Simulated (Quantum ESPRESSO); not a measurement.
# Magnetic state of Ca2CuO3 from several starts, part 2 of 3

Does Ca2CuO3 prefer parallel or opposed moments, or none?

Quantum ESPRESSO 7.5; PBE with U = 6 eV on Cu d (ortho-atomic projectors); plane waves with GBRV 1.5 PBE potentials, no spin-orbit coupling.

So far, absolute magnetization (μB): step 2 (start 1: ferro +) 0.441.

### Step 3. Start 2: antiferro q=(0,1/2,0) +−

This order needs a doubled cell of 12 atoms. The wavevector q is in fractions of the reciprocal vectors of the crystal's primitive cell, as the cells of these inputs are built from it; moments change sign between cells as cos(2π q·R).

Input file pw.in:

```
&CONTROL
  calculation = 'scf'
  prefix = 'pwscf'
  outdir = './tmp'
  pseudo_dir = './pseudo'
  disk_io = 'nowf'
/
&SYSTEM
  ibrav = 0
  celldm(1) = 8
  nat = 12
  ntyp = 4
  ecutwfc = 40
  ecutrho = 280
  nbnd = 73
  occupations = 'smearing'
  smearing = 'fd'
  degauss = 0.00367493
  nspin = 2
  starting_magnetization(1) = 0
  starting_magnetization(2) = 0.0526
  starting_magnetization(3) = -0.0526
  starting_magnetization(4) = 0
/
&ELECTRONS
  conv_thr = 2.4d-08
  electron_maxstep = 150
  mixing_beta = 0.3
/
ATOMIC_SPECIES
Ca     40.0780 ca_pbe_v1.uspp.F.UPF
Cu1    63.5460 cu_pbe_v1.2.uspp.F.UPF
Cu2    63.5460 cu_pbe_v1.2.uspp.F.UPF
O      15.9990 o_pbe_v1.2.uspp.F.UPF
CELL_PARAMETERS alat
  -0.3849135900097    0.4463296890600    1.4455223774559
   0.7698271800194   -0.8926593781201    2.8910447549119
   0.3849135900097    0.4463296890600   -1.4455223774559
ATOMIC_POSITIONS crystal
Ca      0.8500000000    0.1750000000    0.5000000000
Ca      0.8500000000    0.6750000000    0.5000000000
Ca      0.1500000000    0.3250000000    0.5000000000
Ca      0.1500000000    0.8250000000    0.5000000000
Cu1     0.5000000000    0.0000000000    0.5000000000
Cu2     0.5000000000    0.5000000000    0.5000000000
O       0.6600000000    0.0800000000    0.5000000000
O       0.6600000000    0.5800000000    0.5000000000
O       0.3400000000    0.4200000000    0.5000000000
O       0.3400000000    0.9200000000    0.5000000000
O       0.0000000000    0.0000000000    0.0000000000
O       0.0000000000    0.5000000000    0.0000000000
K_POINTS automatic
10 5 10 0 0 0
HUBBARD {ortho-atomic}
U Cu1-3d 6.0000
U Cu2-3d 6.0000
```

The run is started by

```
OMP_NUM_THREADS=1 mpirun -n 4 pw.x -nk 4 -in pw.in > pw.out
```

The program printed:

```text
[banner, memory and clock lines left out]
Program PWSCF v.7.5 starts

     Message from routine setup:
     using ibrav=0 with symmetry is DISCOURAGED, use correct ibrav instead

     bravais-lattice index     =            0
     lattice parameter (alat)  =       8.0000  a.u.
     unit-cell volume          =    1017.1940 (a.u.)^3
     number of atoms/cell      =           12
     number of atomic types    =            4
     number of electrons       =       114.00
     number of Kohn-Sham states=           73
     kinetic-energy cutoff     =      40.0000  Ry
     charge density cutoff     =     280.0000  Ry
     scf convergence threshold =      2.4E-08
     mixing beta               =       0.3000
     number of iterations used =            8  plain     mixing
     Exchange-correlation= SLA  PW   PBE  PBE
                           (   1   4   3   4   0   0   0)
     Hubbard projectors: ortho-atomic
     Hubbard parameters of DFT+U (Dudarev formulation) in eV:
     U(Cu1-3d) =  6.0000
     U(Cu2-3d) =  6.0000

     Internal variables: lda_plus_u =T, lda_plus_u_kind = 0

     Internal variables: orbital_resolved =F, hub_pot_fix =F, apply_U = F

     celldm(1)=   8.000000  celldm(2)=   0.000000  celldm(3)=   0.000000
     celldm(4)=   0.000000  celldm(5)=   0.000000  celldm(6)=   0.000000

     crystal axes: (cart. coord. in units of alat)
               a(1) = (  -0.384914   0.446330   1.445522 )
               a(2) = (   0.769827  -0.892659   2.891045 )
               a(3) = (   0.384914   0.446330  -1.445522 )

     reciprocal axes: (cart. coord. in units 2 pi/alat)
               b(1) = (  0.000000  1.120248  0.345896 )
               b(2) = (  0.649496  0.000000  0.172948 )
               b(3) = (  1.298993  1.120248  0.000000 )

     PseudoPot. # 1 for Ca read from file:
     ca_pbe_v1.uspp.F.UPF
     Pseudo is Ultrasoft + core correction, Zval = 10.0

     PseudoPot. # 2 for Cu read from file:
     cu_pbe_v1.2.uspp.F.UPF
     Pseudo is Ultrasoft + core correction, Zval = 19.0

     PseudoPot. # 3 for Cu read from file:
     cu_pbe_v1.2.uspp.F.UPF
     Pseudo is Ultrasoft + core correction, Zval = 19.0

     PseudoPot. # 4 for O  read from file:
     o_pbe_v1.2.uspp.F.UPF
     Pseudo is Ultrasoft + core correction, Zval =  6.0

     atomic species   valence    mass     pseudopotential
     Ca               10.00    40.07800     Ca( 1.00)
     Cu1              19.00    63.54600     Cu( 1.00)
     Cu2              19.00    63.54600     Cu( 1.00)
     O                 6.00    15.99900     O ( 1.00)

     Starting magnetic structure
     atomic species   magnetization
     Ca              0.000
     Cu1             0.053
     Cu2            -0.053
     O               0.000

      4 Sym. Ops., with inversion, found

   Cartesian axes

     site n.     atom                  positions (alat units)
         1        Ca     tau(   1) = (   0.0000000   0.4463297   1.0118657  )
         2        Ca     tau(   2) = (   0.3849136  -0.0000000   2.4573880  )
         3        Ca     tau(   3) = (   0.3849136  -0.0000000   0.4336567  )
         4        Ca     tau(   4) = (   0.7698272  -0.4463297   1.8791791  )
         5        Cu1    tau(   5) = (   0.0000000   0.4463297   0.0000000  )
         6        Cu2    tau(   6) = (   0.3849136  -0.0000000   1.4455224  )
         7        O      tau(   7) = (   0.0000000   0.4463297   0.4625672  )
         8        O      tau(   8) = (   0.3849136  -0.0000000   1.9080895  )
         9        O      tau(   9) = (   0.3849136  -0.0000000   0.9829552  )
        10        O      tau(  10) = (   0.7698272  -0.4463297   2.4284776  )
        11        O      tau(  11) = (   0.0000000   0.0000000   0.0000000  )
        12        O      tau(  12) = (   0.3849136  -0.4463297   1.4455224  )

     number of k points=   141  Fermi-Dirac smearing, width (Ry)=  0.0037

     Number of k-points >= 100: set verbosity='high' to print them.

     Dense  grid:    80445 G-vectors     FFT dimensions: (  72, 135,  72)

     Smooth grid:    34825 G-vectors     FFT dimensions: (  54, 108,  54)

     Check: negative core charge=   -0.000003
     Generating pointlists ...
     new r_m :   0.2266 (alat units)  1.8127 (a.u.) for type    1
     new r_m :   0.1841 (alat units)  1.4729 (a.u.) for type    2
     new r_m :   0.1841 (alat units)  1.4729 (a.u.) for type    3
     new r_m :   0.1841 (alat units)  1.4729 (a.u.) for type    4

     Initial potential from superposition of free atoms

     starting charge     111.9782, renormalised to     114.0000

     STARTING HUBBARD OCCUPATIONS:

     =================== HUBBARD OCCUPATIONS ===================
     ------------------------ ATOM    5 ------------------------
     Tr[ns(  5)] (up, down, total) =   5.00000  3.00000  8.00000
     Atomic magnetic moment for atom   5 =   2.00000
     [... lines left out ...]
     ------------------------ ATOM    6 ------------------------
     Tr[ns(  6)] (up, down, total) =   3.00000  5.00000  8.00000
     Atomic magnetic moment for atom   6 =  -2.00000
     [... lines left out ...]
     Number of occupied Hubbard levels =   16.0000

     Atomic wfc used for Hubbard projectors are orthogonalized

     Starting wfcs are   90 randomized atomic wfcs

     Self-consistent Calculation

     iteration #  1     ecut=    40.00 Ry     beta= 0.30
     Davidson diagonalization with overlap
     ethr =  1.00E-02,  avg # of iterations =  2.0

     =================== HUBBARD OCCUPATIONS ===================
     ------------------------ ATOM    5 ------------------------
     Tr[ns(  5)] (up, down, total) =   4.88632  4.57986  9.46618
     Atomic magnetic moment for atom   5 =   0.30646
     [... lines left out ...]
     ------------------------ ATOM    6 ------------------------
     Tr[ns(  6)] (up, down, total) =   4.57971  4.88633  9.46604
     Atomic magnetic moment for atom   6 =  -0.30662
     [... lines left out ...]
     Number of occupied Hubbard levels =   18.9322

     total energy              =   -1301.54449203 Ry
     estimated scf accuracy    <       1.89238632 Ry

     total magnetization       =    -0.00 Bohr mag/cell
     absolute magnetization    =     1.01 Bohr mag/cell

     iteration #  2     ecut=    40.00 Ry     beta= 0.30
     Davidson diagonalization with overlap
     ethr =  1.66E-03,  avg # of iterations =  2.2

     total energy              =   -1301.82559456 Ry
     estimated scf accuracy    <       0.18050830 Ry

     total magnetization       =    -0.00 Bohr mag/cell
     absolute magnetization    =     0.92 Bohr mag/cell

     [... further iterations left out ...]

     iteration # 14     ecut=    40.00 Ry     beta= 0.30
     Davidson diagonalization with overlap
     ethr =  1.70E-10,  avg # of iterations =  2.0

     total energy              =   -1301.84281859 Ry
     estimated scf accuracy    <       0.00000006 Ry

     total magnetization       =    -0.00 Bohr mag/cell
     absolute magnetization    =     0.88 Bohr mag/cell

     iteration # 15     ecut=    40.00 Ry     beta= 0.30
     Davidson diagonalization with overlap
     ethr =  5.50E-11,  avg # of iterations =  2.2

     Magnetic moment per site  (integrated on atomic sphere of radius R)
     atom   1 (R=0.227)  charge=  7.5928  magn=  0.0018
     atom   2 (R=0.227)  charge=  7.5929  magn= -0.0018
     atom   3 (R=0.227)  charge=  7.5929  magn= -0.0018
     atom   4 (R=0.227)  charge=  7.5928  magn=  0.0018
     atom   5 (R=0.184)  charge= 16.3436  magn=  0.2707
     atom   6 (R=0.184)  charge= 16.3437  magn= -0.2707
     atom   7 (R=0.184)  charge=  5.1761  magn=  0.0339
     atom   8 (R=0.184)  charge=  5.1763  magn= -0.0339
     atom   9 (R=0.184)  charge=  5.1763  magn= -0.0339
     atom  10 (R=0.184)  charge=  5.1761  magn=  0.0339
     atom  11 (R=0.184)  charge=  5.2283  magn=  0.0524
     atom  12 (R=0.184)  charge=  5.2284  magn= -0.0524

     End of self-consistent calculation

     =================== HUBBARD OCCUPATIONS ===================
     ------------------------ ATOM    5 ------------------------
     Tr[ns(  5)] (up, down, total) =   4.79302  4.53429  9.32732
     Atomic magnetic moment for atom   5 =   0.25873
     [... lines left out ...]
     ------------------------ ATOM    6 ------------------------
     Tr[ns(  6)] (up, down, total) =   4.53429  4.79302  9.32731
     Atomic magnetic moment for atom   6 =  -0.25873
     [... lines left out ...]
     Number of occupied Hubbard levels =   18.6546

     Number of k-points >= 100: set verbosity='high' to print the bands.

     the Fermi energy is    10.1679 ev

!    total energy              =   -1301.84281862 Ry
     estimated scf accuracy    <          7.6E-09 Ry
     smearing contrib. (-TS)   =      -0.00054829 Ry
     internal energy E=F+TS    =   -1301.84227033 Ry

     The total energy is F=E-TS. E is the sum of the following terms:
     one-electron contribution =    -900.92879893 Ry
     hartree contribution      =     508.91735648 Ry
     xc contribution           =    -169.90373275 Ry
     ewald contribution        =    -740.15875411 Ry
     Hubbard energy            =       0.23165898 Ry

     total magnetization       =     0.00 Bohr mag/cell
     absolute magnetization    =     0.88 Bohr mag/cell

     convergence has been achieved in  15 iterations
```

Elapsed: 39 min, on 4 MPI ranks of Arm Neoverse V1, shared host; peak memory 2.8 GiB.

Spin moment in the atom's sphere by atom:

| atom | spin moment in the atom's sphere (μB) |
| --- | --- |
| Ca1 | 0.002 |
| Ca2 | -0.002 |
| Ca3 | -0.002 |
| Ca4 | 0.002 |
| Cu5 | 0.271 |
| Cu6 | -0.271 |
| O7 | 0.034 |
| O8 | -0.034 |
| O9 | -0.034 |
| O10 | 0.034 |
| O11 | 0.052 |
| O12 | -0.052 |

This step gave:

```
smearing term TS       : 0.007460 eV
magnetization          : 0 μB
absolute magnetization : 0.877 μB
final state            : antiferromagnetic
```

Spin density in the ab plane at fractional z = 0.500, with atoms of Ca and Cu and O within 0.2 Å of it.

Ten even steps from '_' (-1.0 e/Å³) to '@' (1.0 e/Å³), each cell a mean:
```
++++++++++++++++##%%**++==++++++++++
++++++++++++++++++++++++++====++++++
++++++++++++++++++++====++++++++++++
++++++++++++++++++++++====++++++++++
++++++++++++++++++++++++++++++++++++
++++++++++++++++++++++++++++++++++++
++++++++++++++++++++==++++==++====++
++++++++++++++++++++======++++======
++++++++++++++++==============++====
++++++++++++==++++==============++==
++++++++++++======================++
++++++====++====..__--==============
++==============::..--==++++==++++++
++++======================++++++++++
++==++==============++++==++++++++++
++====++============++++++++++++++++
++======++++======++++++++++++++++++
++++====++++++++++++++++++++++++++++
++++++++++++++++++++++++++++++++++++
++++++++++++++++++++++++++++++++++++
++++++++++++====++++++++++++++++++++
++++++++==++++====++++++++++++++++++
++++++++====++++++++++++++++++++++++
++++++++++==++++%%@@**++++++++++++++
```
Columns run along a (6.6 Å), rows up along b (13.2 Å). Atoms in or near the plane, at fractional coordinates: Ca at (0.85, 0.18), Ca at (0.85, 0.68), Ca at (0.15, 0.32), Ca at (0.15, 0.82), Cu at (0.50, 0.00), Cu at (0.50, 0.50), O at (0.66, 0.08), O at (0.66, 0.58), O at (0.34, 0.42), O at (0.34, 0.92).

Valence density in the ab plane at fractional z = 0.500, with atoms of Ca and Cu and O within 0.2 Å of it. It is the smooth field of the valence electrons, not physical close to the nuclei.

Values in e/Å³, 13 rows by 16 columns, each cell a mean:
```
 0  0  0  1  4  4  2  5 22 12  2  0  0  0  0  0
 2  3  2  1  1  3  4  2  1  0  0  0  0  0  0  1
 1  2  3  4  3  1  0  0  0  0  0  0  0  0  0  0
 0  0  0  1  1  1  0  0  0  0  0  2  3  3  1  0
 1  0  0  0  0  0  0  0  1  2  1  1  2  3  4  3
 1  0  0  0  0  1  3  4  1  3  5  5  2  0  0  1
 0  0  0  1  2  1  4 25 38 11  1  1  1  1  0  0
 1  1  0  1  3  5  4  1  2  3  1  0  0  0  0  0
 2  4  3  3  1  1  1  1  1  0  0  0  0  0  0  0
 0  1  2  3  3  1  0  0  0  0  0  1  1  1  0  0
 0  0  0  0  0  0  0  0  0  0  0  1  4  4  3  2
 1  0  0  0  0  0  0  0  1  3  4  2  1  1  2  3
 0  0  0  0  0  1  6 24 18  3  2  4  2  1  0  0
```
Columns run along a (6.6 Å), rows up along b (13.2 Å). Atoms in or near the plane, at fractional coordinates: Ca at (0.85, 0.18), Ca at (0.85, 0.68), Ca at (0.15, 0.32), Ca at (0.15, 0.82), Cu at (0.50, 0.00), Cu at (0.50, 0.50), O at (0.66, 0.08), O at (0.66, 0.58), O at (0.34, 0.42), O at (0.34, 0.92).

### Step 4. Run 3, typed as antiferro q=(0,1/2,1/2) +−

This order needs a doubled cell of 12 atoms.

Input file pw.in:

```
&CONTROL
  calculation = 'scf'
  prefix = 'pwscf'
  outdir = './tmp'
  pseudo_dir = './pseudo'
  disk_io = 'nowf'
/
&SYSTEM
  ibrav = 0
  celldm(1) = 8
  nat = 12
  ntyp = 4
  ecutwfc = 40
  ecutrho = 280
  nbnd = 73
  occupations = 'smearing'
  smearing = 'fd'
  degauss = 0.00367493
  nspin = 2
  starting_magnetization(1) = 0
  starting_magnetization(2) = 0.0526
  starting_magnetization(3) = -0.0526
  starting_magnetization(4) = 0
/
&ELECTRONS
  conv_thr = 2.4d-08
  electron_maxstep = 150
  mixing_beta = 0.3
/
ATOMIC_SPECIES
Ca     40.0780 ca_pbe_v1.uspp.F.UPF
Cu1    63.5460 cu_pbe_v1.2.uspp.F.UPF
Cu2    63.5460 cu_pbe_v1.2.uspp.F.UPF
O      15.9990 o_pbe_v1.2.uspp.F.UPF
CELL_PARAMETERS alat
  -0.3849135900097    0.4463296890600    1.4455223774559
   0.7698271800194   -0.8926593781201    2.8910447549119
   0.7698271800194    0.0000000000000    0.0000000000000
ATOMIC_POSITIONS crystal
Ca      0.8500000000    0.9250000000    0.5000000000
Ca      0.8500000000    0.4250000000    0.5000000000
Ca      0.1500000000    0.0750000000    0.5000000000
Ca      0.1500000000    0.5750000000    0.5000000000
Cu1     0.5000000000    0.7500000000    0.5000000000
Cu2     0.5000000000    0.2500000000    0.5000000000
O       0.6600000000    0.8300000000    0.5000000000
O       0.6600000000    0.3300000000    0.5000000000
O       0.3400000000    0.1700000000    0.5000000000
O       0.3400000000    0.6700000000    0.5000000000
O       0.0000000000    0.0000000000    0.0000000000
O       0.0000000000    0.5000000000    0.0000000000
K_POINTS automatic
10 5 10 0 0 0
HUBBARD {ortho-atomic}
U Cu1-3d 6.0000
U Cu2-3d 6.0000
```

The program printed:

```text
     [... lines left out ...]
Program PWSCF v.7.5 starts
     [... lines left out ...]
     number of atoms/cell      =           12
     [... lines left out ...]
     number of electrons       =       114.00
     number of Kohn-Sham states=           73
     kinetic-energy cutoff     =      40.0000  Ry
     charge density cutoff     =     280.0000  Ry
     scf convergence threshold =      2.4E-08
     [... lines left out ...]
      4 Sym. Ops., with inversion, found ( 2 have fractional translation)
     [... lines left out ...]
     number of k points=   141  Fermi-Dirac smearing, width (Ry)=  0.0037
     [... lines left out ...]
     iteration # 16     ecut=    40.00 Ry     beta= 0.30
     [... lines left out ...]
     Magnetic moment per site  (integrated on atomic sphere of radius R)
     atom   1 (R=0.227)  charge=  7.5935  magn=  0.0035
     atom   2 (R=0.227)  charge=  7.5935  magn= -0.0035
     atom   3 (R=0.227)  charge=  7.5935  magn= -0.0035
     atom   4 (R=0.227)  charge=  7.5935  magn=  0.0035
     atom   5 (R=0.184)  charge= 16.3052  magn=  0.5484
     atom   6 (R=0.184)  charge= 16.3052  magn= -0.5485
     atom   7 (R=0.184)  charge=  5.1825  magn=  0.0715
     atom   8 (R=0.184)  charge=  5.1825  magn= -0.0714
     atom   9 (R=0.184)  charge=  5.1825  magn= -0.0714
     atom  10 (R=0.184)  charge=  5.1825  magn=  0.0715
     atom  11 (R=0.184)  charge=  5.2421  magn=  0.0000
     atom  12 (R=0.184)  charge=  5.2421  magn=  0.0000
     [... lines left out ...]
     Tr[ns(  5)] (up, down, total) =   4.89091  4.35994  9.25085
     [... lines left out ...]
     Tr[ns(  6)] (up, down, total) =   4.35992  4.89091  9.25083
     [... lines left out ...]
     the Fermi energy is    10.2341 ev
!    total energy              =   -1301.87037267 Ry
     estimated scf accuracy    <          9.3E-09 Ry
     smearing contrib. (-TS)   =      -0.00000000 Ry
     [... lines left out ...]
     total magnetization       =    -0.00 Bohr mag/cell
     absolute magnetization    =     1.73 Bohr mag/cell
     convergence has been achieved in  16 iterations
```

Run time: 22 min. Hardware: 4 MPI ranks; peak memory 2.4 GiB.

Spin moment in the atom's sphere by atom:

| atom | spin moment in the atom's sphere (μB) |
| --- | --- |
| Ca1 | 0.004 |
| Ca2 | -0.004 |
| Ca3 | -0.004 |
| Ca4 | 0.004 |
| Cu5 | 0.548 |
| Cu6 | -0.548 |
| O7 | 0.071 |
| O8 | -0.071 |
| O9 | -0.071 |
| O10 | 0.071 |
| O11 | 0.000 |
| O12 | 0.000 |

Read from the output:

```yaml
smearing_term_ts: 8.25e-9 eV
magnetization: 0 μB
absolute_magnetization: 1.733 μB
final_state: antiferromagnetic
```

(Part 2 of 3 ends here.)

[Logs and program files are shortened in this print: banners, set-up blocks, solver, clock and traceback lines can be left out without a mark of their own.]

[Logs are printed without paths, hosts, clocks, repeated set-up lines and the standing remarks that a program may print on its own settings, such as how far it seeks lower states.]

[Hosts, paths, dates, database ids (printed as entryN), source tags and the programs' standing remarks are cut or masked in the printed files.]

[Where a cell is said to come from a database of computed structures, the database is the Materials Project.]
